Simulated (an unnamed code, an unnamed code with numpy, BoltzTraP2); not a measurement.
# Band extrema and thermoelectric coefficients of CuI (Marshite), part 2 of 2

How do electrons and holes move in CuI (Marshite)? Find the band edges, their curvature and the transport coefficients against doping.

unnamed code; DFT LDA, scalar-relativistic, plane waves, PAW.

So far, gap on the ground-state mesh (eV): step 2 (a first look on a coarse mesh) 0.937; step 3 (the cell as tabulated) 0.938; step 4 (bands over the whole zone) 0.938.

The database entry behind the starting cell differs from later determinations by our own check (about 0.15 % long (mineral sample)), so it need not match the best structure at ambient conditions.

### Step 5. Curvature at the band edges

The curvature is taken from levels at small steps around each extremum, in 13 directions and at two step lengths.

The input, input.yaml:

```yaml
crystal:
  lattice:
    - [0.0, 3.0315, 3.0315]
    - [3.0315, 0.0, 3.0315]
    - [3.0315, 3.0315, 0.0]
  atoms:
    - { symbol: Cu, position: [0.75, 0.75, 0.75] }
    - { symbol: I, position: [0.0, 0.0, 0.0] }
kpoints:
  mp_grid: { grid: [8, 8, 8] }
hamiltonian:
  xc: lda
scf:
  occupations: { method: gaussian, width: 0.01 }
  n_extra_bands: 8
output:
  eigenvalues: true
  eigenstates:
    kpoints:
      - [0.0, 0.0, 0.0]
      - [0.0, 0.003859826, 0.003859826]
      - [0.003859826, 0.0, 0.003859826]
      - [0.003859826, 0.003859826, 0.0]
      - [0.002729309, 0.002729309, 0.005458618]
      - [-0.002729309, 0.002729309, 0.0]
      - [0.002729309, 0.005458618, 0.002729309]
      - [-0.002729309, 0.0, 0.002729309]
      [... 98 more points cut here ...]
checkpoint:
  read: start.run
  write: ck
  compress: false
  write_wavefunctions: false
  write_every: 100000
```

On the command line:

```console
$ dft run input.yaml --threads 4 --pin off --max-ram 9216MiB --backend cpu --events-out ev --progress --plain --runs-dir out
```

Numbers of over 12 decimals in the logs are rounded to 6 here.

Output:

```text
[...]
Crystal: 2 atoms, lattice volume = 55.719 Å³
Basis set: ecut = 420 eV, 1067 PW (Γ)
Bands: 26, of which v1, the nominal top of the filled ones, is band 18 counted from 1 (17 counted from 0)
Symmetry: 24 space group operations
[...]
k-points: 29 of 512 (time reversal used)
[...]
SCF iter   3: F=-13911.717197 eV  HF=-13911.717197 eV  |F-HF|=1.06e-8  |Δ(HF+E_count)|=   2.38e-9  Δρ=4.71e-6  dr2=7.99e-9  ethr=6.84e-12  ⟨swp⟩=1.0  Hψ=2146  notcnv=0
SCF 1 converged in 3 iterations: F = -13911.717197 eV  dr2 = 7.99e-9
[...]
SCF converged after 3 iterations
Free energy (F): -13911.717197 eV
[...]
Internal energy: -13911.717197 eV  (E = F + TS)
E sigma→0 (E₀):  -13911.717197 eV
Fermi energy:    8.241638 eV
[...]
--- Band table (eV; the first three rows and the last of 29) ---
  k-point 0: bands = [... 14 lower, 5.8649, 7.7726, 7.7726, 7.7726, 8.7105, 12.6457, 12.6457, 12.6457, ... 4 higher]
  k-point 1: bands = [... 14 lower, 5.8587, 7.1111, 7.6546, 7.6546, 9.4465, 12.5130, 12.8639, 12.8639, ... 4 higher]
  k-point 2: bands = [... 14 lower, 5.8556, 6.4485, 7.3947, 7.3947, 9.9088, 13.1467, 13.2007, 13.2007, ... 4 higher]
  k-point 28: bands = [... 14 lower, 5.8178, 5.9465, 6.1154, 6.4701, 12.2280, 12.3594, 13.7111, 14.0810, ... 4 higher]
```

Wall time 3.7 s (4 threads of Arm Neoverse V2, shared host); peak memory 0.36 GiB.

This step gave:

- gap: 0.9379 eV
- least direct gap at the extrema: 0.9379 eV

Principal masses from central differences at 0.008 and 0.03 1/Å; none where several bands meet, where no mass tensor could be fitted or where the gap at the point is too small for a parabola. Band extrema:

| band | point | k1 | k2 | k3 | valleys in the zone | degeneracy | E - E_VBM (eV) | direct gap there (eV) | m1 (m_e) | m2 (m_e) | m3 (m_e) | DOS mass of one valley (m_e) | conductivity mass (m_e) | non-parabolicity (1/eV) |
| --- | --- | --- | --- | --- | --- | --- | --- | --- | --- | --- | --- | --- | --- | --- |
| conduction | Γ | 0 | 0 | 0 | 1 | 1 | 0.9379 | 0.9379 | 0.13 | 0.13 | 0.13 | 0.13 | 0.13 | - |
| valence | Γ | 0 | 0 | 0 | 1 | 3 | 0 | 0.9379 | - | - | - | - | - | - |

Cartesian directions of the cell. Directional masses, by row:

| band | point | branch from the edge | offset from the edge (eV) | m along 100 (m_e) | m along 010 (m_e) | m along 001 (m_e) | m along 110 (m_e) | m along 101 (m_e) | m along 011 (m_e) | m along 111 (m_e) |
| --- | --- | --- | --- | --- | --- | --- | --- | --- | --- | --- |
| conduction | Γ | 1 | 0 | 0.13 | 0.13 | 0.13 | 0.13 | 0.13 | 0.13 | 0.13 |
| valence | Γ | 1 | 0 | 0.72 | 0.72 | 0.72 | 3.21 | 3.21 | 3.21 | 1.49 |
| valence | Γ | 2 | 0 | 0.72 | 0.72 | 0.72 | 0.719 | 0.719 | 0.719 | 1.49 |
| valence | Γ | 3 | 0 | 0.178 | 0.178 | 0.178 | 0.149 | 0.149 | 0.149 | 0.142 |

Band alignment, in eV, zero at the valence-band maximum:

|  | energy (eV) |
| --- | --- |
| conduction Γ | 0.94 |
| valence Γ | 0.00 |
| valence Γ | 0.00 |
| valence Γ | 0.00 |

The refined gap is 0.938 eV, within a few meV of the value on the ground-state mesh. The valence top is threefold here, which spin–orbit coupling would split.

### Step 6. Transport from the interpolated bands

The bands are interpolated by star functions and summed on a fine mesh. With rigid bands and one relaxation time τ, the Seebeck coefficient is free of τ and the conductivities scale with it.

This step: DFT LDA, scalar-relativistic, plane waves, PAW (unnamed code with numpy post-processing).

Numbers from this step:

| Property | Result |
| --- | --- |
| hole density-of-states mass at 300 K | 2.13 m_e, all valleys |
| electron density-of-states mass at 300 K | 0.138 m_e, all valleys; rough where light |
| gap used | 0.9379 eV |

Rigid bands, constant relaxation time; rows that the mesh does not resolve are left out; x, y and z agree. Transport, by row, the first 40 of 45 rows:

| T (K) | doping (cm^-3, + holes) | mu - E_VBM (eV) | S x (uV/K) | sigma/tau x (1/(Ω m s)) | kappa_e/tau x (W/(m K s)) | S² sigma/tau x (W/(m K² s)) | R_H, B along z (cm³/C) | Lorenz number (1e-8 V²/K²) | conductivity mass (m_e) | minority/majority carriers | mean S with tau ~ 1/DOS (uV/K) |
| --- | --- | --- | --- | --- | --- | --- | --- | --- | --- | --- | --- |
| 300 | -1.00e21 | 2.061 | -30.6 | 5.76e19 | 4.67e14 | 5.41e10 | -0.00471 | 2.7 | 0.489 | 1.80e-36 | 42 |
| 300 | -3.00e20 | 1.653 | -15.3 | 2.54e19 | 1.85e14 | 5.93e9 | -0.0198 | 2.43 | 0.333 | 4.40e-29 | 2.1 |
| 300 | -1.00e20 | 1.36 | -25.4 | 1.16e19 | 8.39e13 | 7.46e9 | -0.0619 | 2.42 | 0.244 | 1.10e-23 | -0.5 |
| 300 | -3.00e19 | 1.156 | -46.9 | 4.50e18 | 3.15e13 | 9.89e9 | -0.208 | 2.33 | 0.188 | 9.90e-20 | -22.1 |
| 300 | -1.00e19 | 1.048 | -88.8 | 1.73e18 | 1.13e13 | 1.36e10 | -0.624 | 2.17 | 0.163 | 2.00e-17 | -50.5 |
| 300 | -1.00e18 | 0.9379 | -243.3 | 1.89e17 | 1.08e12 | 1.12e10 | -6.28 | 1.9 | 0.149 | 1.40e-14 | -189.9 |
| 300 | -1.00e17 | 0.8724 | -435.9 | 1.91e16 | 1.06e11 | 3.63e9 | -62.9 | 1.85 | 0.147 | 1.70e-12 | -379.1 |
| 300 | 1.00e17 | 0.1722 | 800.9 | 3.45e15 | 1.87e10 | 2.22e9 | 65 | 1.8 | 0.816 | 1.80e-12 | 748.8 |
| 300 | 1.00e18 | 0.1126 | 602.5 | 3.46e16 | 1.87e11 | 1.25e10 | 6.5 | 1.8 | 0.816 | 1.80e-14 | 550.6 |
| 300 | 3.00e18 | 0.084 | 508 | 1.04e17 | 5.61e11 | 2.68e10 | 2.16 | 1.8 | 0.815 | 1.90e-15 | 456.4 |
| 300 | 1.00e19 | 0.0521 | 404.8 | 3.46e17 | 1.87e12 | 5.67e10 | 0.647 | 1.81 | 0.815 | 1.70e-16 | 354.2 |
| 300 | 3.00e19 | 0.0216 | 311.7 | 1.04e18 | 5.66e12 | 1.01e11 | 0.213 | 1.81 | 0.813 | 1.70e-17 | 263.8 |
| 300 | 1.00e20 | -0.0165 | 212.8 | 3.48e18 | 1.93e13 | 1.57e11 | 0.0622 | 1.85 | 0.81 | 1.20e-18 | 171.9 |
| 300 | 3.00e20 | -0.0641 | 130.1 | 1.04e19 | 6.19e13 | 1.76e11 | 0.0198 | 1.99 | 0.815 | 6.30e-20 | 97.4 |
| 300 | 1.00e21 | -0.1548 | 64.9 | 3.25e19 | 2.20e14 | 1.37e11 | 0.00552 | 2.26 | 0.868 | 5.70e-22 | 38.7 |
| 600 | -3.00e20 | 1.646 | -31.2 | 2.51e19 | 3.65e14 | 2.44e10 | -0.0199 | 2.42 | 0.337 | 1.20e-14 | 1.5 |
| 600 | -1.00e20 | 1.351 | -50.8 | 1.14e19 | 1.60e14 | 2.93e10 | -0.0624 | 2.34 | 0.248 | 1.10e-11 | -10.5 |
| 600 | -3.00e19 | 1.142 | -92.3 | 4.32e18 | 5.60e13 | 3.68e10 | -0.21 | 2.16 | 0.196 | 2.00e-9 | -48.4 |
| 600 | -1.00e19 | 1.024 | -155.8 | 1.61e18 | 1.92e13 | 3.92e10 | -0.63 | 1.98 | 0.175 | 6.00e-8 | -104.2 |
| 600 | -3.00e18 | 0.9355 | -245 | 5.09e17 | 5.73e12 | 3.06e10 | -2.1 | 1.88 | 0.166 | 1.10e-6 | -187.3 |
| 600 | -1.00e18 | 0.8706 | -335 | 1.72e17 | 1.90e12 | 1.93e10 | -6.31 | 1.84 | 0.163 | 1.20e-5 | -275.3 |
| 600 | -1.00e17 | 0.7478 | -530.6 | 1.74e16 | 2.00e11 | 4.90e9 | -63.1 | 1.92 | 0.162 | 0.0012 | -470.4 |
| 600 | 1.00e17 | 0.4021 | 873.4 | 3.38e15 | 8.75e10 | 2.57e9 | 56.3 | 4.32 | 0.836 | 0.0013 | 303.4 |
| 600 | 1.00e18 | 0.283 | 687.9 | 3.35e16 | 3.60e11 | 1.58e10 | 5.92 | 1.79 | 0.841 | 1.30e-5 | 632.5 |
| 600 | 3.00e18 | 0.2261 | 593.4 | 1.00e17 | 1.07e12 | 3.54e10 | 1.97 | 1.77 | 0.841 | 1.40e-6 | 544.5 |
| 600 | 1.00e19 | 0.1633 | 489.8 | 3.35e17 | 3.55e12 | 8.03e10 | 0.591 | 1.77 | 0.842 | 1.20e-7 | 441.8 |
| 600 | 3.00e19 | 0.1051 | 395.7 | 1.00e18 | 1.07e13 | 1.57e11 | 0.197 | 1.77 | 0.842 | 1.30e-8 | 348.2 |
| 600 | 1.00e20 | 0.0379 | 293.8 | 3.33e18 | 3.60e13 | 2.88e11 | 0.0585 | 1.8 | 0.845 | 1.10e-9 | 247.7 |
| 600 | 3.00e20 | -0.0326 | 204.6 | 9.88e18 | 1.11e14 | 4.14e11 | 0.0191 | 1.87 | 0.856 | 9.40e-11 | 160.9 |
| 600 | 1.00e21 | -0.1396 | 119.6 | 3.14e19 | 3.85e14 | 4.50e11 | 0.00544 | 2.05 | 0.897 | 3.50e-12 | 79.8 |
| 900 | -3.00e20 | 1.632 | -49.5 | 2.47e19 | 5.59e14 | 6.06e10 | -0.02 | 2.52 | 0.342 | 1.10e-9 | 1 |
| 900 | -1.00e20 | 1.335 | -76.1 | 1.10e19 | 2.26e14 | 6.40e10 | -0.063 | 2.27 | 0.255 | 1.50e-7 | -22.1 |
| 900 | -3.00e19 | 1.118 | -132 | 4.08e18 | 7.56e13 | 7.11e10 | -0.213 | 2.06 | 0.207 | 8.40e-6 | -75.5 |
| 900 | -1.00e19 | 0.984 | -205.7 | 1.49e18 | 2.59e13 | 6.32e10 | -0.639 | 1.93 | 0.189 | 1.40e-4 | -145.7 |
| 900 | -3.00e18 | 0.8712 | -300 | 4.66e17 | 8.16e12 | 4.20e10 | -2.12 | 1.94 | 0.182 | 0.002 | -237.9 |
| 900 | -1.00e18 | 0.7815 | -385.5 | 1.61e17 | 3.84e12 | 2.39e10 | -6.22 | 2.66 | 0.179 | 0.019 | -327.4 |
| 900 | -1.00e17 | 0.6531 | -394.8 | 3.49e16 | 6.23e12 | 5.44e9 | -25.7 | 19.8 | - | 0.5 | -463.5 |
| 900 | 1.00e17 | 0.5997 | -169.3 | 2.24e16 | 9.22e12 | 6.42e8 | -29.9 | 45.8 | - | 0.5 | -515.7 |
| 900 | 1.00e18 | 0.4738 | 608.4 | 3.56e16 | 6.15e12 | 1.32e10 | 2.08 | 19.2 | 0.808 | 0.02 | -458.5 |
| 900 | 3.00e18 | 0.3898 | 629.5 | 9.66e16 | 3.59e12 | 3.83e10 | 1.72 | 4.13 | 0.877 | 0.0023 | 68.8 |

Mean of the diagonal. Seebeck coefficient against p-type doping:

| p-type doping (cm^-3) | 300 K (μV/K) | 600 K (μV/K) | 900 K (μV/K) |
| --- | --- | --- | --- |
| 1.0e17 | 801 | 873 | -169 |
| 1.0e18 | 602 | 688 | 608 |
| 3.0e18 | 508 | 593 | 630 |
| 1.0e19 | 405 | 490 | 541 |
| 3.0e19 | 312 | 396 | 448 |
| 1.0e20 | 213 | 294 | 346 |
| 3.0e20 | 130 | 205 | 254 |
| 1.0e21 | 64.9 | 120 | 162 |

The density of states has structure finer than the step of the table below, so its rows give means over 0.1 eV, whole bins alone (the curve runs from -1.5 to 2.42 eV). Peaks (eV: height): -1.28: 5.25.

The density of states by energy, zero at the valence-band maximum; means over each step:

| energy (eV) | density of states (states/eV/cell) |
| --- | --- |
| -1.4 | 4.36 |
| -1.3 | 4.96 |
| -1.2 | 4.59 |
| -1.1 | 4.01 |
| -1.0 | 3.61 |
| -0.9 | 3.31 |
| -0.8 | 3.07 |
| -0.7 | 2.55 |
| -0.6 | 1.80 |
| -0.5 | 1.42 |
| -0.4 | 1.11 |
| -0.3 | 0.863 |
| -0.2 | 0.641 |
| -0.1 | 0.414 |
| 0.0 | 0.0928 |
| 0.1 | 0 |
| 0.2 | 0 |
| 0.3 | 0 |
| 0.4 | 0 |
| 0.5 | 0 |
| 0.6 | 0 |
| 0.7 | 0 |
| 0.8 | 0 |
| 0.9 | 3.0e-4 |
| 1.0 | 0.00470 |
| 1.1 | 0.0102 |
| 1.2 | 0.0155 |
| 1.3 | 0.0222 |
| 1.4 | 0.0275 |
| 1.5 | 0.0371 |
| 1.6 | 0.0467 |
| 1.7 | 0.0573 |
| 1.8 | 0.0719 |
| 1.9 | 0.0896 |
| 2.0 | 0.128 |
| 2.1 | 0.331 |
| 2.2 | 0.501 |
| 2.3 | 0.535 |

The hot, lightly doped rows show conduction by both carriers. Its onset is set by the gap, which a semilocal level does not get right.

Settings: bands on 18×18×18 points, 1247 star functions (5 a point), sums on 108×108×108; no shift of the gap.

### Step 7. BoltzTraP2

BoltzTraP2 reads the same dense bands, as an independent check.

This step: DFT LDA, scalar-relativistic, plane waves, PAW; rigid bands, constant relaxation time (BoltzTraP2 26.3.1).

On the command line:

```console
$ btp2 -vv -n 4 interpolate -m 5 -e -0.1 -E 0.1 boltztrap.boltztrap
$ btp2 -vv -n 4 integrate interpolation.bt2 250:800:250
```

Output:

```text
[... loader messages cut ...]
INFO    │ successfully loaded a VASP calculation
INFO    │ Fermi energy: 0.302875
INFO    │ Number of independent second-order linear response tensors: 1
INFO    │ Nvalence (before BANDANA) = 36.0
INFO    │ BANDANA output
INFO    │ 13 0.210884 0.216539 True
INFO    │ 14 0.213824 0.218601 True
INFO    │ 15 0.218062 0.285640 True
INFO    │ 16 0.224842 0.285640 True
INFO    │ 17 0.229122 0.285640 True
INFO    │ 18 0.320105 0.445947 True
INFO    │ 19 0.389919 0.486990 True
INFO    │ Nvalence (after BANDANA chops off low and high lying bands) = 10.0
INFO    │ there are 195 irreducible k points in the input
INFO    │ 975 irreducible k points have been requested
INFO    │ 48 unique rotations
INFO    │ 46800 total k points in the sphere
INFO    │ 1174 irreducible k points have been generated
INFO    │ the interpolation took 0.296 s
INFO    │ about to save the results to <dir>
INFO    │ saving the results took 0.0649 s
INFO    │ successfully loaded a BT2 calculation
INFO    │ Fermi energy: 0.302875
INFO    │ sucessfully loaded interpolation.bt2
INFO    │ rebuilding the bands took 0.46 s
INFO    │ computing the DOS took 0.405 s
INFO    │ smoothing the DOS took 0.000553 s
INFO    │ Temperatures: [250. 500. 750.]
INFO    │ Fermi level from DFT: 0.302875
INFO    │ Refined Fermi level: 0.302906
INFO    │ Intrinsic chemical potential for each T: [0.30290554 0.30290554 0.30290554]
INFO    │ Chemical potentials: [0.23271826 0.23311368 0.2335091  0.23390453 0.23429995 0.23469537
INFO    │  ...
INFO    │ computing the FD moments took 0.159 s
INFO    │ trace output file: interpolation.trace
INFO    │ conductivity/seebeck output file: interpolation.condtens
INFO    │ Hall coefficient output file: interpolation.halltens
INFO    │ JSON output file: interpolation.btj
```

It took 4.5 s on 4 threads; peak memory 0.49 GiB.

Resolved: 1.6 or more steps of the interpolation mesh to the thermal or Fermi wavevector, and some 400 points in the thermal shell; interpolated between the rows of .condtens and .halltens to the stated doping; x, y and z agree. Transport, by row:

| T (K) | doping (cm^-3, + holes) | mu - E_VBM (eV) | S x (uV/K) | sigma/tau x (1/(Ω m s)) | kappa_e/tau x (W/(m K s)) | R_H xyz, B along z (cm³/C) | resolved by the mesh |
| --- | --- | --- | --- | --- | --- | --- | --- |
| 250 | -1.00e21 | 2.064 | -22.2 | 5.91e19 | 3.76e14 | -0.0047 | yes |
| 250 | -3.00e20 | 1.656 | -25.6 | 2.68e19 | 1.43e14 | -0.0184 | no |
| 250 | -1.00e20 | 1.362 | -27.6 | 1.06e19 | 7.81e13 | -0.0674 | no |
| 250 | -3.00e19 | 1.156 | -27.2 | 4.97e18 | 2.29e13 | -0.19 | no |
| 250 | -1.00e19 | 1.051 | -71.5 | 1.92e18 | 8.40e12 | -0.567 | no |
| 250 | -1.00e18 | 0.9442 | -205.6 | 1.91e17 | 9.51e11 | -6.36 | no |
| 250 | 1.00e18 | 0.0878 | 581 | 3.39e16 | 1.51e11 | 6.94 | yes |
| 250 | 1.00e19 | 0.0371 | 383 | 3.40e17 | 1.52e12 | 0.688 | yes |
| 250 | 3.00e19 | 0.0111 | 289.3 | 1.03e18 | 4.67e12 | 0.225 | yes |
| 250 | 1.00e20 | -0.0227 | 190.3 | 3.46e18 | 1.66e13 | 0.0641 | no |
| 250 | 3.00e20 | -0.0675 | 114.9 | 1.03e19 | 5.37e13 | 0.0203 | no |
| 250 | 1.00e21 | -0.1566 | 55 | 3.28e19 | 1.87e14 | 0.00554 | yes |
| 500 | -1.00e21 | 2.047 | -47.4 | 5.89e19 | 8.32e14 | -0.00472 | yes |
| 500 | -3.00e20 | 1.649 | -27.4 | 2.54e19 | 3.02e14 | -0.0197 | yes |
| 500 | -1.00e20 | 1.355 | -43.4 | 1.14e19 | 1.37e14 | -0.0623 | no |
| 500 | -3.00e19 | 1.147 | -75.4 | 4.40e18 | 4.82e13 | -0.209 | no |
| 500 | -1.00e19 | 1.034 | -136.4 | 1.67e18 | 1.65e13 | -0.622 | no |
| 500 | -1.00e18 | 0.8952 | -310 | 1.75e17 | 1.69e12 | -6.41 | no |
| 500 | 1.00e18 | 0.2234 | 665 | 3.37e16 | 2.99e11 | 6.15 | yes |
| 500 | 1.00e19 | 0.1235 | 467 | 3.37e17 | 3.01e12 | 0.613 | yes |
| 500 | 3.00e19 | 0.0745 | 373 | 1.01e18 | 9.08e12 | 0.203 | yes |
| 500 | 1.00e20 | 0.0171 | 271.7 | 3.36e18 | 3.07e13 | 0.0602 | yes |
| 500 | 3.00e20 | -0.0456 | 184.2 | 1.00e19 | 9.52e13 | 0.0195 | yes |
| 500 | 1.00e21 | -0.1463 | 103 | 3.18e19 | 3.34e14 | 0.00549 | yes |
| 750 | -1.00e21 | 2.024 | -66 | 5.94e19 | 1.31e15 | -0.0048 | yes |
| 750 | -3.00e20 | 1.64 | -40.1 | 2.50e19 | 4.56e14 | -0.0199 | yes |
| 750 | -1.00e20 | 1.344 | -63.4 | 1.12e19 | 1.93e14 | -0.0625 | yes |
| 750 | -3.00e19 | 1.131 | -112.3 | 4.20e18 | 6.64e13 | -0.212 | no |
| 750 | -1.00e19 | 1.006 | -182.6 | 1.56e18 | 2.24e13 | -0.633 | no |
| 750 | -1.00e18 | 0.8272 | -366.4 | 1.64e17 | 2.32e12 | -6.38 | no |
| 750 | 1.00e18 | 0.3769 | 708.3 | 3.27e16 | 7.78e11 | 5.6 | yes |
| 750 | 1.00e19 | 0.2276 | 518.6 | 3.25e17 | 4.37e12 | 0.581 | yes |
| 750 | 3.00e19 | 0.1553 | 424.4 | 9.75e17 | 1.30e13 | 0.193 | yes |
| 750 | 1.00e20 | 0.0731 | 322.2 | 3.24e18 | 4.37e13 | 0.0576 | yes |
| 750 | 3.00e20 | -0.01 | 231.8 | 9.61e18 | 1.33e14 | 0.0189 | yes |
| 750 | 1.00e21 | -0.1278 | 142.4 | 3.08e19 | 4.58e14 | 0.0054 | yes |

### Step 8. Summary of results

```json
{
  "gap": "0.938 eV, direct",
  "valence-band maximum": "Γ",
  "conduction-band minimum": "Γ",
  "electron masses (mₑ)": "0.13, 0.13, 0.13",
  "hole masses along [100], from the top branch down (mₑ)": "0.72, 0.72, 0.178",
  "hole masses along [111], from the top branch down (mₑ)": "1.49, 1.49, 0.142",
  "Seebeck coefficient at 300 K, n-type 1e19 cm⁻³ (x, y, z)": "-89, -89, -89 µV/K",
  "Seebeck coefficient at 300 K, p-type 1e19 cm⁻³ (x, y, z)": "405, 405, 405 µV/K"
}
```

In words: CuI (Marshite) has a direct gap of 0.94 eV at this level, from Γ to Γ, with conductivity masses of 0.13 mₑ (from the curvature) for electrons and 0.82 mₑ (thermal average) for holes. The conduction valley is nearly isotropic. The valence top is 3-fold degenerate, so holes have several branches whose masses depend on direction. Spin–orbit coupling, left out here, would split a branch off, which lowers the hole density of states and the p-type Seebeck coefficient. At 1e20 cm⁻³ and 300 K the power factor over τ is larger for holes, by a factor of 21; equal relaxation times are assumed, which favours heavy bands. At low doping and high temperature, carriers excited across this gap cut the Seebeck coefficient and raise the Lorenz number. In a two-band k·p picture mₑ/m* = 1 + E_P/E_g, which gives a Kane energy of 6 eV: the mass scales with the gap, so a level that opens the gap makes the electrons heavier. Between 1e17 and 1e18 cm⁻³ the Seebeck coefficient of holes falls by 198 µV/K, the (k/e) ln 10 = 198 µV/K a decade of a non-degenerate gas. Semilocal functionals usually give gaps that are too small, and light masses that are too light along with them. Spin–orbit coupling is left out, which can shift and split bands of the heavier elements. The cell is held at the given size, where this functional leaves a pressure of -4.4 GPa; gaps, masses and elastic constants belong to that cell.

[Launcher and loader lines and one remark on files are left out of these logs.]

[Logs are printed without paths, hosts, clocks, repeated set-up lines and the standing remarks that a program may print on its own settings, such as how far it seeks lower states.]

[Hosts, paths, dates, database ids (printed as entryN), source tags and the programs' standing remarks are cut or masked in the printed files.]
